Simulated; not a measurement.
**Be_Ga in GaN (P6_3mc), charge +1**

How does the lattice of GaN (P6_3mc) respond to Be_Ga at charge +1, and which states lie at the filling edge? The model is a cell of 72 host atoms with 1 Ga taken out and 1 Be put in.

Method: plane-wave PAW DFT, r2SCAN and PBEsol; relaxation and single points of a defect supercell at fixed charge in a uniform background.

This is a report of a sequence of runs, with most program output left out.

## Step 1: Set-up

The cell holds 72 atoms: 35 Ga, 36 N and 1 Be. Its edges and angles: a = 9.550 Å, b = 9.550 Å, c = 10.368 Å, α = 90.0°, β = 90.0°, γ = 120.0°. It derives from GaN (space group P6_3mc). Nearest the centre at fractional (0.444, 0.556, 0.500): Be34 at 0.00 Å, N11 at 1.95 Å, N43 at 1.95 Å, N35 at 1.95 Å, N40 at 1.95 Å, Ga9 at 3.18 Å, Ga13 at 3.18 Å, Ga41 at 3.18 Å. The cell carries charge +1.

Structure file:

The host's dielectric constants go in as inputs: (5.83, 5.83, 6.02) for the electrons alone, (10.10, 10.10, 11.19) with the ions, computed on the host (DFPT, PBEsol, on the r2SCAN cell), and a cell off the functional's own equilibrium shifts the ionic part.

The cell's shortest repeat is 9.5 Å.

Spin is on, and the cell's moment is fixed at 2 μB.

## Step 2: Geometry, r2SCAN

Each atom starts 0.05 Å or so off its site in a random direction: a symmetric start keeps its symmetry, and would miss off-centre moves and Jahn–Teller distortions. Forces are taken at one point at (¼, ¼, ¼). The cell holds 1 electron fewer than the neutral one, with a uniform background that keeps it neutral on the whole. The moment is locked at 2 μB to get this spin state; other moments, where tried, are runs of their own.

File qp1_M2.relax/input.yaml:

```yaml
crystal:
  lattice:
    - [9.54981763, 0.0, 0.0]
    - [-4.77490882, 8.27038467, 0.0]
    - [0.0, 0.0, 10.36766323]
  atoms:
    - { symbol: Ga, position: [0.22222222, 0.11111111, 0.24955312] }
    - { symbol: Ga, position: [0.11111111, 0.22222222, 0.49955312] }
    - { symbol: "N", position: [0.22222222, 0.11111111, 0.43794688] }
    - { symbol: "N", position: [0.11111111, 0.22222222, 0.18794688] }
    - { symbol: Ga, position: [0.22222222, 0.11111111, 0.74955312] }
    - { symbol: Ga, position: [0.11111111, 0.22222222, 0.99955312] }
    - { symbol: "N", position: [0.22222222, 0.11111111, 0.93794688] }
    - { symbol: "N", position: [0.11111111, 0.22222222, 0.68794688] }
    - { symbol: Ga, position: [0.22222222, 0.44444444, 0.24955312] }
    - { symbol: Ga, position: [0.11111111, 0.55555556, 0.49955312] }
    - { symbol: "N", position: [0.22222222, 0.44444444, 0.43794688] }
    - { symbol: "N", position: [0.11111111, 0.55555556, 0.18794688] }
    - { symbol: Ga, position: [0.22222222, 0.44444444, 0.74955312] }
    - { symbol: Ga, position: [0.11111111, 0.55555556, 0.99955312] }
    - { symbol: "N", position: [0.22222222, 0.44444444, 0.93794688] }
    - { symbol: "N", position: [0.11111111, 0.55555556, 0.68794688] }
    - { symbol: Ga, position: [0.22222222, 0.77777778, 0.24955312] }
    - { symbol: Ga, position: [0.11111111, 0.88888889, 0.49955312] }
    - { symbol: "N", position: [0.22222222, 0.77777778, 0.43794688] }
    - { symbol: "N", position: [0.11111111, 0.88888889, 0.18794688] }
    - { symbol: Ga, position: [0.22222222, 0.77777778, 0.74955312] }
    - { symbol: Ga, position: [0.11111111, 0.88888889, 0.99955312] }
    - { symbol: "N", position: [0.22222222, 0.77777778, 0.93794688] }
    - { symbol: "N", position: [0.11111111, 0.88888889, 0.68794688] }
    - { symbol: Ga, position: [0.55555556, 0.11111111, 0.24955312] }
    - { symbol: Ga, position: [0.44444444, 0.22222222, 0.49955312] }
    - { symbol: "N", position: [0.55555556, 0.11111111, 0.43794688] }
    - { symbol: "N", position: [0.44444444, 0.22222222, 0.18794688] }
    - { symbol: Ga, position: [0.55555556, 0.11111111, 0.74955312] }
    - { symbol: Ga, position: [0.44444444, 0.22222222, 0.99955312] }
    - { symbol: "N", position: [0.55555556, 0.11111111, 0.93794688] }
    - { symbol: "N", position: [0.44444444, 0.22222222, 0.68794688] }
    - { symbol: Ga, position: [0.55555556, 0.44444444, 0.24955312] }
    - { symbol: Be, position: [0.44444444, 0.55555556, 0.49955312] }
    - { symbol: "N", position: [0.55555556, 0.44444444, 0.43794688] }
    - { symbol: "N", position: [0.44444444, 0.55555556, 0.18794688] }
    - { symbol: Ga, position: [0.55555556, 0.44444444, 0.74955312] }
    - { symbol: Ga, position: [0.44444444, 0.55555556, 0.99955312] }
    - { symbol: "N", position: [0.55555556, 0.44444444, 0.93794688] }
    - { symbol: "N", position: [0.44444444, 0.55555556, 0.68794688] }
    - { symbol: Ga, position: [0.55555556, 0.77777778, 0.24955312] }
    - { symbol: Ga, position: [0.44444444, 0.88888889, 0.49955312] }
    - { symbol: "N", position: [0.55555556, 0.77777778, 0.43794688] }
    - { symbol: "N", position: [0.44444444, 0.88888889, 0.18794688] }
    - { symbol: Ga, position: [0.55555556, 0.77777778, 0.74955312] }
    - { symbol: Ga, position: [0.44444444, 0.88888889, 0.99955312] }
    - { symbol: "N", position: [0.55555556, 0.77777778, 0.93794688] }
    - { symbol: "N", position: [0.44444444, 0.88888889, 0.68794688] }
    - { symbol: Ga, position: [0.88888889, 0.11111111, 0.24955312] }
    - { symbol: Ga, position: [0.77777778, 0.22222222, 0.49955312] }
    - { symbol: "N", position: [0.88888889, 0.11111111, 0.43794688] }
    - { symbol: "N", position: [0.77777778, 0.22222222, 0.18794688] }
    - { symbol: Ga, position: [0.88888889, 0.11111111, 0.74955312] }
    - { symbol: Ga, position: [0.77777778, 0.22222222, 0.99955312] }
    - { symbol: "N", position: [0.88888889, 0.11111111, 0.93794688] }
    - { symbol: "N", position: [0.77777778, 0.22222222, 0.68794688] }
    - { symbol: Ga, position: [0.88888889, 0.44444444, 0.24955312] }
    - { symbol: Ga, position: [0.77777778, 0.55555556, 0.49955312] }
    - { symbol: "N", position: [0.88888889, 0.44444444, 0.43794688] }
    - { symbol: "N", position: [0.77777778, 0.55555556, 0.18794688] }
    - { symbol: Ga, position: [0.88888889, 0.44444444, 0.74955312] }
    - { symbol: Ga, position: [0.77777778, 0.55555556, 0.99955312] }
    - { symbol: "N", position: [0.88888889, 0.44444444, 0.93794688] }
    - { symbol: "N", position: [0.77777778, 0.55555556, 0.68794688] }
    - { symbol: Ga, position: [0.88888889, 0.77777778, 0.24955312] }
    - { symbol: Ga, position: [0.77777778, 0.88888889, 0.49955312] }
    - { symbol: "N", position: [0.88888889, 0.77777778, 0.43794688] }
    - { symbol: "N", position: [0.77777778, 0.88888889, 0.18794688] }
    - { symbol: Ga, position: [0.88888889, 0.77777778, 0.74955312] }
    - { symbol: Ga, position: [0.77777778, 0.88888889, 0.99955312] }
    - { symbol: "N", position: [0.88888889, 0.77777778, 0.93794688] }
    - { symbol: "N", position: [0.77777778, 0.88888889, 0.68794688] }
  host:
    repeats: [3, 3, 2]
    atoms:
      - { symbol: Ga, position: [0.66666667, 0.33333333, 0.49910624] }
      - { symbol: Ga, position: [0.33333333, 0.66666667, 0.99910624] }
      - { symbol: "N", position: [0.66666667, 0.33333333, 0.87589376] }
      - { symbol: "N", position: [0.33333333, 0.66666667, 0.37589376] }
total_charge: 1
basis:
  ecutwfc: 500
  xc_grid: 2
hamiltonian:
  xc: r2scan
  pseudopotentials: { kind: paw, paw: { folder: soft_1 } }
kpoints:
  mp_grid: { grid: [1, 1, 1], shift: [0.25, 0.25, 0.25] }
magnetization:
  spin_polarized: true
  initial_magnetization: 2
  spin_locking: { lock_magnetization: hard }
scf:
  occupations: { method: fixed }
  max_iter: 60
output:
  forces: true
  charged_corrections:
    epsilon: [5.83, 5.83, 6.02]
    static_epsilon: [10.1, 10.1, 11.19]
    defect_position: [0.444444, 0.555556, 0.499553]
relax:
  f_tol: 0.02
  max_steps: 80
  random_displacement: { amplitude: 0.05, seed: 157 }
checkpoint:
  write: "../qp1_M2.relax.run"
  compress: false
  write_wavefunctions: true
  write_every: 100000
```

Command:

```sh
> dft run input.yaml --threads 4 --pin off --max-ram 15073MiB --backend cpu --events-out ev --progress --plain --runs-dir out
```

Elapsed: 9.9 min, on 4 threads of Arm Neoverse V1, shared host; peak memory 4.9 GiB.

The steps of the relaxation:

```csv
step,energy less that of the first step (eV),largest force component (eV/Å)
1,0.0000,1.9119
2,-1.6026,0.8058
3,-2.1407,0.4864
4,-2.1573,0.1234
5,-2.1629,0.0544
6,-2.1605,0.1140
7,-2.1634,0.0057
```

Relaxation step 6 was tried and not accepted.

The atoms that moved most (Å, from the sites as typed, ahead of the random displacement, the mean shift of all atoms taken out):

```csv
atom,dx,dy,dz,length
N11,0.094,0.062,0.043,0.121
N43,-0.006,-0.108,0.043,0.116
N40,0.003,0.001,-0.113,0.113
N35,-0.087,0.050,0.039,0.108
Ga45,0.009,-0.036,-0.044,0.057
Ga41,0.006,-0.031,0.048,0.057
Ga13,0.033,0.012,-0.045,0.057
Ga9,0.024,0.008,0.048,0.055
```

The largest force component ends at 0.0057 eV/Å, within the tolerance of 0.02 eV/Å. The energy fell by 2.16 eV, counted from the randomly displaced start.

Neighbours of Be34 at the end:

```csv
atom,distance (Å)
N11,1.807
N43,1.829
N40,1.835
N35,1.862
Ga13,3.105
Ga45,3.115
Ga9,3.116
Ga10,3.123
Ga41,3.123
Ga2,3.131
Ga42,3.132
Ga37,3.135
Ga33,3.149
Ga66,3.152
Ga26,3.156
Ga58,3.161
```

## Step 3: Levels and charges at this geometry

The relaxed structure is kept and the sampling changed to a 2×2×2 shifted mesh. This run also reports how far each state near the gap is spread, and the spin density at the nuclei.

The sampling is now a 2×2×2 shifted mesh.

File qp1_M2.point/input.yaml:

```yaml
crystal:
  checkpoint: "../qp1_M2.relax.run"
  host: checkpoint
total_charge: 1
basis:
  ecutwfc: 500
  xc_grid: 2
hamiltonian:
  xc: r2scan
  pseudopotentials: { kind: paw, paw: { folder: soft_1 } }
kpoints:
  mp_grid: { grid: [2, 2, 2], shift: [0.5, 0.5, 0.5] }
magnetization:
  spin_polarized: true
  initial_magnetization: 2
  spin_locking: { lock_magnetization: hard }
scf:
  occupations: { method: fermi_dirac, width: 0.01 }
  max_iter: 60
output:
  forces: true
  eigenvalues: true
  charged_corrections:
    epsilon: [5.83, 5.83, 6.02]
    static_epsilon: [10.1, 10.1, 11.19]
    defect_position: [0.444444, 0.555556, 0.499553]
  eigenstates: { localisation: true }
  populations: true
  efg: {}
checkpoint:
  read: "../qp1_M2.relax.run"
  write: "../qp1_M2.point.run"
  compress: false
  write_wavefunctions: false
  write_every: 100000
```

Wall time 6.9 min (4 threads); peak memory 7.9 GiB; 26 min of CPU time.

Under r2SCAN at a 2×2×2 shifted mesh the largest force component on this structure is 0.15 eV/Å, so it isn't at rest in these settings.

From eigenstates.tsv, first k-point; energies on the run's zero. The participation number counts the atoms that a state is spread over, of 72; bands count from 0.

```csv
spin,band,energy (eV),occupation,participation,largest share on,share
down,311,8.378,1.00,46.2,N40,0.04
down,312,8.644,1.00,43.6,N44,0.04
down,313,8.669,1.00,42.2,N35,0.05
down,314,8.699,1.00,40.4,N43,0.06
down,315,8.752,1.00,45.5,N35,0.04
down,316,8.767,1.00,39.4,N11,0.05
down,317,8.989,0.00,41.9,N40,0.06
down,318,9.045,0.00,39.8,N35,0.07
down,319,13.155,0.00,68.7,N7,0.02
down,320,13.910,0.00,60.0,N23,0.03
down,321,13.984,0.00,59.1,N36,0.03
up,313,8.568,1.00,41.2,N35,0.05
up,314,8.588,1.00,42.1,N43,0.05
up,315,8.647,1.00,46.4,N35,0.04
up,316,8.658,1.00,40.4,N40,0.04
up,317,8.872,1.00,45.6,N40,0.04
up,318,8.918,1.00,45.1,N35,0.05
up,319,13.097,0.00,68.9,N7,0.02
up,320,13.853,0.00,60.0,N23,0.03
up,321,13.926,0.00,59.1,N36,0.03
up,322,14.207,0.00,62.9,N71,0.02
up,323,14.227,0.00,66.4,Ga49,0.02
```

Under r2SCAN at the first k-point of a 2×2×2 shifted mesh, the highest filled state is spin up, spread over 45 of 72 atoms, and the lowest empty one, 0.07 eV above it, is spin down, spread over 42 of 72 atoms.

Valence electrons by atom (Löwdin), nearest atoms first, with the excess over far atoms of the same element, which can also hold differences between inequivalent host sites (the log counts sites from 0):

```csv
atom,distance from the centre (Å),electrons,excess
Be34,0.03,0.431,-
N43,1.83,5.940,0.143
N11,1.83,5.947,0.150
N35,1.84,5.927,0.130
N40,1.84,5.940,0.143
Ga41,3.12,12.155,0.015
Ga45,3.12,12.152,0.012
Ga13,3.12,12.152,0.013
```

The largest moments in the atoms' spheres: N35 0.09, N43 0.08, N40 0.08, N11 0.08, N36 0.06, N27 0.06 μB.

Contact couplings A = (2/3) μ0 ge μB gN μN ρs / (2S h), for each element's most abundant magnetic isotope:

```csv
atom,isotope,distance from the centre (Å),contact spin density (e/Å³),A (MHz)
Ga26,69Ga,3.14,-0.539,-43.0
Ga58,69Ga,3.13,-0.534,-42.6
Ga42,69Ga,3.15,-0.531,-42.4
Ga10,69Ga,3.15,-0.520,-41.4
Ga33,69Ga,3.13,-0.519,-41.4
Ga37,69Ga,3.12,-0.508,-40.5
Ga66,69Ga,3.14,-0.500,-39.8
Ga45,69Ga,3.12,-0.495,-39.4
Ga13,69Ga,3.12,-0.493,-39.3
Ga2,69Ga,3.15,-0.492,-39.2
```

## Step 4: Single point, PBEsol

PBEsol on the same structure is run to see how far the result rests on the functional, though not on the errors that semilocal functionals share.

File qp1_M2.pbesol/input.yaml:

```yaml
crystal:
  checkpoint: "../qp1_M2.relax.run"
  host: checkpoint
total_charge: 1
basis:
  ecutwfc: 420
  xc_grid: 2
hamiltonian:
  xc: pbesol
  pseudopotentials: { kind: paw, paw: { folder: soft_1 }, xc_functional: pbe }
kpoints:
  mp_grid: { grid: [2, 2, 2], shift: [0.5, 0.5, 0.5] }
magnetization:
  spin_polarized: true
  initial_magnetization: 2
  spin_locking: { lock_magnetization: hard }
scf:
  occupations: { method: fermi_dirac, width: 0.01 }
  max_iter: 60
output:
  forces: true
  eigenvalues: true
  charged_corrections:
    epsilon: [5.83, 5.83, 6.02]
    static_epsilon: [10.1, 10.1, 11.19]
    defect_position: [0.444444, 0.555556, 0.499553]
checkpoint:
  write: "../qp1_M2.pbesol.run"
  compress: false
  write_wavefunctions: false
  write_every: 100000
```

The job ended after 4.7 min (4 threads; peak memory 6.1 GiB; 18 min of CPU time).

Under PBEsol at a 2×2×2 shifted mesh the largest force component on this structure is 0.16 eV/Å, so it isn't at rest in these settings.

The largest moments in the atoms' spheres: N35 0.08, N43 0.07, N40 0.07, N11 0.07, N36 0.05, N27 0.05 μB.

From the caveats of place-levels on the r2SCAN run of this state at a 2×2×2 shifted mesh, each cut to its opening words:

- charge +1 (2 μB): how wide its charge is, is not read beside other atoms or cores, and a band state would take no correction
- charge +1 (2 μB): its alignment with the host at atomic sites is doubtful: the mean over the far sites moves by +0.0505 eV from their farther parts to their nearer, more than [...]
- charge +1 (2 μB): its moments are held at its close (magnetization.spin_locking), by a field of 0.054 eV a Bohr magneton, and its energy and levels are of the state that this [...]
- charge +1 (2 μB): flagged: stability check not made

## Step 5: Outcome

```
charge                                                                 : +1
total moment                                                           : 2.00 μB, locked in the input
energy over the lowest state of this charge, uncorrected               : 0.06 eV
energy gained in the first finished relaxation of this state as set up : 2.16 eV, from the randomly displaced start
largest displacement from the ideal sites (r2SCAN)                     : 0.12 Å
neighbours of Be34 (r2SCAN)                                            : N 1.81, N 1.83, N 1.84, N 1.86, Ga 3.10, Ga 3.12, Ga 3.12, Ga 3.12, Ga 3.12, Ga 3.13, Ga 3.13, Ga 3.14, Ga 3.15, Ga 3.15 Å
move of Be34 off its site                                              : 0.03 Å
highest filled state at the first k-point                              : spin up, spread over 45 of 72 atoms
lowest empty state at the first k-point                                : 0.07 eV above it, spin down, spread over 42 of 72 atoms
largest moment in an atom's sphere                                     : 0.09 μB on N35
largest moment in an atom's sphere                                     : 0.08 μB on N35
```

In words: At charge +1 the cell relaxes by 2.16 eV from its start (a figure that depends in part on that start) in its first finished relaxation; after the last one (r2SCAN) atoms stand up to 0.12 Å from the ideal sites; at the first k-point the highest filled state is spread over 45 of 72 atoms and the lowest empty one lies 0.07 eV above it. place-levels (r2SCAN) holds charge +1 at 0 μB (lowest) and 2 μB (0.07 eV over the lowest), and puts (+1/0) at 0.00 eV (with band filling) above the valence top, with a gap of 2.35 eV. Another run of this charge, with another spin or start, lies 0.06 eV lower under r2SCAN at a 2×2×2 shifted mesh, a margin that sampling or further relaxation can turn. The energy fell by 2.163 eV from the randomly displaced start; against the sites as typed, N11 ends farthest off, by 0.12 Å, once the mean shift is taken out. Under r2SCAN at a 2×2×2 shifted mesh the largest force component on this structure is 0.15 eV/Å, so it isn't at rest in these settings. Under r2SCAN the spin or a carrier reads as spread out; as far as it is, those hyperfine couplings shrink as the cell grows and aren't those of a centre alone. Keep in mind: r2SCAN makes the gap too small and tends to spread out bound carriers; force components of up to 0.15 eV/Å remain in a run at the final settings.

[Logs are printed without paths, hosts, clocks, repeated set-up lines and the standing remarks that a program may print on its own settings, such as how far it seeks lower states.]

[Hosts, paths, dates, database ids (printed as entryN), source tags and the programs' standing remarks are cut or masked in the printed files.]

[A defect's name tells the site on which it was built; relaxed atoms can leave that site.]

[For some hosts the program warned that the k-mesh of the response run may be too coarse for force constants and the static dielectric constant; such warnings are not shown here.]
